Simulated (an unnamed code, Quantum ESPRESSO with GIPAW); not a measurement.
# CaCl2 (Hydrophilite): reducing one 43Ca shielding tensor by hand

A GIPAW calculation (PBEsol, plane-wave PAW, Quantum ESPRESSO with GIPAW in a patched development version; no macroscopic shape term) gives this shielding tensor, in ppm and Cartesian axes, for one Ca site of CaCl2 (Hydrophilite) (atom 1; CaCl6; site symmetry 2/m):

```
   1016.75      -19.31        0.00
    -17.68     1020.24        0.00
      0.00        0.00     1042.68
```

The cell is the Pnnm form of a database entry, atoms relaxed, static and at 0 K.

To turn shieldings into shifts, lines fitted to measured solids are used. 43Ca: δ = (1119 − σ) / 1.205, zero at aqueous Ca2+, fitted to 4 measured values, from CaCrO4, Ca(OH)2, CaSO4·2H2O and CaO, with a scatter of 3.1 ppm r.m.s. (this compound left out), with σ taken with the shape term of a sphere (8.6 ppm here). Kinds of site that fitted badly were split off after the misses were seen, so the scatter is that of the points kept.

**Task.** Find the isotropic shielding, the principal values, span and skew, and the reduced anisotropy and asymmetry, and turn them into shifts.

1. The isotropic value is a third of the trace: (1016.75 + 1020.24 + 1042.68) / 3 = 1026.6 ppm.

2. Line positions depend to first order on the symmetric part alone, (σ + σᵀ)/2. The antisymmetric part, at most 0.8 ppm here, drops out. Less the isotropic value, the symmetric part is

```
     -9.81      -18.49        0.00
    -18.49       -6.32        0.00
      0.00        0.00       16.12
```

3. For this traceless matrix D, let p = tr(D²)/6 = 180.0 and q = det(D)/2 = -2258. With φ = arccos(q / p^(3/2)) / 3 = 53.07°, the eigenvalues are 2√p cos(φ + 120°·m): 16.1, 10.5 and -26.6. So σ11 = 999.9, σ22 = 1037.1 and σ33 = 1042.7 ppm.

4. Span Ω = σ33 − σ11 = 42.8 ppm. Skew κ = 3(σ_iso − σ22)/Ω = -0.74.

5. In the Haeberlen order, zz is the value farthest from σ_iso (999.9), yy the nearest (1037.1). The reduced anisotropy is σ_zz − σ_iso = -26.6 ppm and η = (σ_yy − σ_xx)/(σ_zz − σ_iso) = 0.21.

6. On the shift scale δ = (1119 − σ − 8.6) / 1.205: δ_iso = 69.5 ppm, δ11 = 91.6, δ22 = 60.8, δ33 = 56.1 ppm. From the shielding alone, a static powder pattern of a rigid site has its edges at δ11 and δ33 and its peak at δ22; the quadrupolar coupling of this nucleus reshapes it and can swamp it. The line's scatter, 3.1 ppm, is the least error to expect on δ_iso. The slope was fitted to isotropic values, so its use on principal values is an assumption. The sphere's term is a rough estimate taken as isotropic; its anisotropy can move the principal values by a few ppm, most in hexagonal and trigonal cells, where this build's susceptibility is unreliable.

Measured cost of this study's runs, whether or not they are used above (PBEsol, CaCl2, 6 atoms, k-mesh 3×3×4, cutoff 55 Ry), all on 4 MPI ranks of Arm Neoverse N1, shared host:

| program | run | wall time |
| --- | --- | --- |
| Quantum ESPRESSO's pw.x | SCF | 66 s |
| Quantum ESPRESSO's gipaw.x | NMR shieldings | 9.8 min |

Each time is that of one step. Some steps read the files of earlier runs, which need not all be listed here.

[Banner, clock, file and message-heading lines were taken out of the pw.x and gipaw.x logs.]

[Logs are printed without paths, hosts, clocks, repeated set-up lines and the standing remarks that a program may print on its own settings, such as how far it seeks lower states.]

[Hosts, paths, dates, database ids (printed as entryN), source tags and the programs' standing remarks are cut or masked in the printed files.]

[This study's Quantum ESPRESSO runs used a patched development version (8.0dev).]
